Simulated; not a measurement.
# Tuning the hybrid under G0W0: Rb2CoAgF6 (Fm-3m), part 2 of 2

Wanted: the sensitivity of G0W0 for Rb2CoAgF6 (Fm-3m) to the exact-exchange fraction.

G0W0 on a series of starts, plane waves, PAW. Known limits of the many-body steps: not at the basis limit; no spin polarisation; d shell near the gap, gap tends to lie low; d states lean on the start; no spin-orbit coupling; coarse k mesh.

So far. Step 5 (Start PBE with 15 % exact exchange): Against the run with 2×2×2 mesh, 664 empty bands, screening to 150 eV, PAW set soft_1 files on PBE with 10 % exact exchange, the gap moves by +0.70 eV, while the start moved by +0.57 eV.

In doubt: one-shot GW on d or f shells is unsure, so the values of those runs are not to be relied on; masses and optical values from hybrid runs of this build are listed as unsure, which bears on the screening that GW takes from such a start.

## 6. Start PBE with 60 % exact exchange

This step: G0W0 on PBE with a share 0.6 of exact exchange, plane waves, PAW; PAW set soft_1.

The input, input.yaml:

```yaml
crystal:
  lattice:
    - [0.0, 4.3018226235, 4.3018226235]
    - [4.3018226235, 0.0, 4.3018226235]
    - [4.3018226235, 4.3018226235, 0.0]
  atoms:
    - { symbol: Rb, position: [0.25, 0.25, 0.25] }
    - { symbol: Rb, position: [0.75, 0.75, 0.75] }
    - { symbol: Co, position: [0.0, 0.0, 0.0] }
    - { symbol: Ag, position: [0.5, 0.5, 0.5] }
    - { symbol: F, position: [0.220346, 0.220346, 0.779654] }
    - { symbol: F, position: [0.220346, 0.779654, 0.779654] }
    - { symbol: F, position: [0.779654, 0.779654, 0.220346] }
    - { symbol: F, position: [0.220346, 0.779654, 0.220346] }
    - { symbol: F, position: [0.779654, 0.220346, 0.779654] }
    - { symbol: F, position: [0.779654, 0.220346, 0.220346] }
kpoints:
  mp_grid: { grid: [2, 2, 2] }
hamiltonian:
  xc: { exchange: pbe, correlation: pbe, exx: { coeff: 0.6 } }
  pseudopotentials: { kind: paw, paw: { folder: soft_1 } }
scf:
  occupations: { method: fixed }
gw:
  n_empty_bands: 664
  ecut_chi: 150.0
  qp_bands: [v3, c3]
  qp_kpoints: band_edges
  screening: { model: contour_deformation }
```

Started as:

```bash
> dft run input.yaml --threads 2 --pin off --max-ram 92160MiB --backend cuda --events-out ev --progress --plain --runs-dir out --devices 1 --max-vram 13GiB
```

Numbers of over 12 decimals in the logs are rounded to 6 here.

The program printed:

```text
GPUs: using 1 of 1 available (devices: 1).
[...]
GPU FFT provider: cuFFT
GPU libraries: cuBLAS 13.8.2, cuFFT 12.4.0, cuSOLVER 12.3.4
Crystal: 10 atoms, lattice volume = 159.216 Å³
Basis set: ecut = 420 eV, 3119 PW (Γ)
Bands: 58, of which v1, the nominal top of the filled ones, is band 48 counted from 1 (47 counted from 0)
Symmetry: 48 space group operations
[...]
k-points: 3 of 8
[...]
1    46     -0.2201   -35.4216     3.1677   -33.5690  0.8743     1.0877     1.0950  root
     1    47      0.6683   -36.1077     3.2545   -34.2883  0.8741     2.0952     2.1033  root
[...]
2    48      0.3260   -36.0421     3.0257   -34.3798  0.8729     1.6820     1.6895  root
     2    49      9.6276   -18.1233    -5.3218   -23.0706  0.8470     9.2538     9.2530  root
     2    50     10.5208   -22.0010    -5.5780   -27.2893  0.8262    10.2317    10.2312  root
     2    51     13.5397   -11.0921    -3.6850   -14.5449  0.8795    13.3077    13.3074  root
[key lines of the parts left out:]
Free energy (F): -24122.586701 eV
Fermi energy:    0.668276 eV
```

It took 49 s on 1 × NVIDIA H100 80GB HBM3 (shared by 6 runs) with 2 threads of AMD EPYC 7R13 (Zen 3), shared host; peak memory 1.6 GiB.

This step gave:

- bands summed: 712
- RPA ε∞ on this mesh (eigenvalues): 1.826, 1.826, 1.826
- plane waves in the screening matrix: 645
- G0W0 gap on the mesh: 7.150 eV
- k of the valence top: 0, 0, -0.5
- k of the conduction bottom: 0, -0.5, -0.5
- starting gap on the mesh: 8.959 eV
- least direct G0W0 gap on the computed points: 7.564 eV

Against the run with 2×2×2 mesh, 664 empty bands, screening to 150 eV, PAW set soft_1 files on PBE with 15 % exact exchange, the gap moves by +2.30 eV, while the start moved by +5.71 eV.

## 7. Start PBE with 90 % exact exchange

This step: G0W0 on PBE with a share 0.9 of exact exchange, plane waves, PAW; PAW set soft_1.

Edit input.yaml of step 6 so:

```diff
@@ -19,3 +19,3 @@
 hamiltonian:
-  xc: { exchange: pbe, correlation: pbe, exx: { coeff: 0.6 } }
+  xc: { exchange: pbe, correlation: pbe, exx: { coeff: 0.9 } }
   pseudopotentials: { kind: paw, paw: { folder: soft_1 } }
```

The program printed:

```text
GPUs: using 1 of 1 available (devices: 1).
[...]
GPU FFT provider: cuFFT
GPU libraries: cuBLAS 13.8.2, cuFFT 12.4.0, cuSOLVER 12.3.4
Crystal: 10 atoms, lattice volume = 159.216 Å³
Basis set: ecut = 420 eV, 3119 PW (Γ)
Bands: 58, of which v1, the nominal top of the filled ones, is band 48 counted from 1 (47 counted from 0)
Symmetry: 48 space group operations
[...]
k-points: 3 of 8
[...]
1    46     -2.5113   -35.6005     2.6024   -36.3648  0.9056     0.8315     0.8553  root
     1    47     -1.6712   -36.3334     2.7427   -37.0811  0.9043     1.7944     1.8191  root
[...]
2    48     -1.9185   -36.3341     2.6169   -37.1319  0.9043     1.4724     1.4962  root
     2    49     11.8220   -15.6452    -4.5034   -18.1608  0.8934     9.8446     9.8342  root
     2    50     12.8862   -20.6244    -5.0074   -23.4154  0.8724    10.6860    10.6698  root
     2    51     15.1550    -5.6888    -2.4253    -7.2920  0.9364    14.3340    14.3329  root
[key lines of the parts left out:]
Free energy (F): -24132.775708 eV
Fermi energy:    -1.671216 eV
```

Wall time 57 s (1 × NVIDIA H100 80GB HBM3 (shared by 6 runs) with 2 threads); peak memory 1.6 GiB; 59 s of CPU time.

Numbers from this step:

| Quantity | Value |
| --- | --- |
| bands summed | 712 |
| RPA ε∞ on this mesh (eigenvalues) | 1.640, 1.640, 1.640 |
| plane waves in the screening matrix | 645 |
| G0W0 gap on the mesh | 8.015 eV |
| k of the valence top | 0, 0, -0.5 |
| k of the conduction bottom | 0, -0.5, -0.5 |
| starting gap on the mesh | 13.49 eV |
| least direct G0W0 gap on the computed points | 8.338 eV |

Against the run with 2×2×2 mesh, 664 empty bands, screening to 150 eV, PAW set soft_1 files on PBE with 60 % exact exchange, the gap moves by +0.87 eV, while the start moved by +4.53 eV.

## 8. Start Hartree-Fock

This step: G0W0 on Hartree-Fock, plane waves, PAW; PAW set soft_1.

Edit input.yaml of step 7 so:

```diff
@@ -19,3 +19,3 @@
 hamiltonian:
-  xc: { exchange: pbe, correlation: pbe, exx: { coeff: 0.9 } }
+  xc: hf
   pseudopotentials: { kind: paw, paw: { folder: soft_1 } }
```

The program printed:

```text
GPUs: using 1 of 1 available (devices: 1).
[...]
GPU FFT provider: cuFFT
GPU libraries: cuBLAS 13.8.2, cuFFT 12.4.0, cuSOLVER 12.3.4
Crystal: 10 atoms, lattice volume = 159.216 Å³
Basis set: ecut = 420 eV, 3119 PW (Γ)
Bands: 58, of which v1, the nominal top of the filled ones, is band 48 counted from 1 (47 counted from 0)
Symmetry: 48 space group operations
[...]
k-points: 3 of 8
[...]
1    46     -1.7952   -35.5129     2.5724   -35.4872  0.9126     0.7394     0.7514  root
     1    47     -1.0003   -36.3942     2.7392   -36.3600  0.9111     1.6914     1.7046  root
[...]
2    48     -1.2034   -36.3810     2.6443   -36.3525  0.9112     1.3999     1.4123  root
     2    49     14.0736   -14.0353    -3.9944   -14.0630  0.9085    10.1376    10.1069  root
     2    50     15.3275   -20.0885    -4.6288   -20.1058  0.8855    10.7698    10.7160  root
     2    51     16.7633    -5.6074    -2.2818    -5.6295  0.9408    14.5097    14.5036  root
[key lines of the parts left out:]
Free energy (F): -23884.140880 eV
Fermi energy:    -1.000308 eV
```

Wall time 51 s (1 × NVIDIA H100 80GB HBM3 (shared by 6 runs) with 2 threads); peak memory 1.5 GiB; 59 s of CPU time.

This step gave:

```
bands summed                                 : 712
RPA ε∞ on this mesh (eigenvalues)            : 1.602, 1.602, 1.602
plane waves in the screening matrix          : 645
G0W0 gap on the mesh                         : 8.402 eV
k of the valence top                         : 0, 0, -0.5
k of the conduction bottom                   : 0, -0.5, -0.5
starting gap on the mesh                     : 14.83 eV
least direct G0W0 gap on the computed points : 8.695 eV
```

Against the run with 2×2×2 mesh, 664 empty bands, screening to 150 eV, PAW set soft_1 files on PBE with 90 % exact exchange, the gap moves by +0.39 eV, while the start moved by +1.34 eV.

## 9. The series

All with 2×2×2 mesh, 664 empty bands, screening to 150 eV, PAW set soft_1 files. The hybrids mix exact exchange into PBE; the row at zero is PBE, and that at one is Hartree-Fock, without correlation. Times are wall times on 1 × NVIDIA H100 80GB HBM3 (shared by 6 runs) with 2 threads of AMD EPYC 7R13 (Zen 3), shared host, good to a factor of about two.

```tsv
exact-exchange fraction	starting gap (eV)	G0W0 gap (eV)	shift (eV)	mean RPA ε∞	time
0	0.94	2.58	+1.64	4.06	17 s
0.05	1.81	3.39	+1.58	3.44	37 s
0.1	2.68	4.15	+1.47	3.03	40 s
0.15	3.25	4.85	+1.60	2.74	37 s
0.6	8.96	7.15	−1.81	1.83	49 s
0.9	13.49	8.02	−5.48	1.64	57 s
1	14.83	8.40	−6.43	1.60	51 s
```

The parts of the quasiparticle energy at the two band edges (eV; QP = start + Σx + Σc − Vxc):

```tsv
run	edge	start	Σx	Σc	Vxc	Z	QP
PBE	valence top	5.55	-42.22	8.88	-33.01	0.58	5.22
PBE	conduction bottom	6.50	-21.39	-6.73	-29.42	0.64	7.79
Hartree-Fock	valence top	-1.00	-36.39	2.74	-36.36	0.91	1.70
Hartree-Fock	conduction bottom	14.07	-14.04	-3.99	-14.06	0.91	10.11
```

For a hybrid start, Vxc holds its share of exact exchange. Where G0W0 reorders the edges (Hartree-Fock), the two states listed lie further apart at the start than the starting gap.

## 10. Results

```json
{"PBE": "start 0.94 eV, G0W0 2.58 eV", "PBE with 5 % exact exchange": "start 1.81 eV, G0W0 3.39 eV", "PBE with 10 % exact exchange": "start 2.68 eV, G0W0 4.15 eV", "PBE with 15 % exact exchange": "start 3.25 eV, G0W0 4.85 eV", "PBE with 60 % exact exchange": "start 8.96 eV, G0W0 7.15 eV", "PBE with 90 % exact exchange": "start 13.49 eV, G0W0 8.02 eV", "Hartree-Fock": "start 14.83 eV, G0W0 8.40 eV", "known limits": "not at the basis limit; no spin polarisation; d shell near the gap, gap tends to lie low; d states lean on the start; no spin-orbit coupling; coarse k mesh"}
```

In words: From 0 to 1 the starting gap changes by +13.89 eV and the G0W0 gap by +5.83 eV, while the mean ε∞ goes from 4.06 to 1.60. Bands and cutoff are finite, so the gap is not at the basis limit. The miss can reach some tenths of an eV and take either sign; the mesh is an error of its own. The 2×2×2 mesh is coarse for this cell (its supercell is 12 Å along the shortest edge). The RPA ε∞ on it, from the PBE start, is 4.06; such meshes misread the long-range screening, most where the gap is narrow. The program warns that the mesh is coarse for exact exchange, which bears on the hybrid start's gap. The runs have no spin polarisation. For a closed low-spin shell that is the natural state; where a d or f shell is open it is a constraint, and the gap is then not the crystal's own. A d shell, filled or nearly so, lies near the gap. One-shot GW converges very slowly in bands there, not always from below, and on a semilocal start the gap tends to come out low; starts rich in exact exchange can overshoot instead. With d states at the gap, one-shot GW leans hard on its start. The many-body steps are scalar-relativistic: spin-orbit coupling is not in them. The program marks a band-edge row as in doubt, so the gap is less sure than its digits.

[Paths, hosts, dates, memory and timing lines, banners, echoed tables and standing remarks are left out of the program output.]

[Logs are printed without paths, hosts, clocks, repeated set-up lines and the standing remarks that a program may print on its own settings, such as how far it seeks lower states.]

[Runs of the session that timed out or met a known fault of the program may be left out.]

[Cells called generated may have been cut or substituted from an entry of the Crystallography Open Database or the Materials Project.]

[Hosts, paths, dates, database ids (printed as entryN), source tags and the programs' standing remarks are cut or masked in the printed files.]
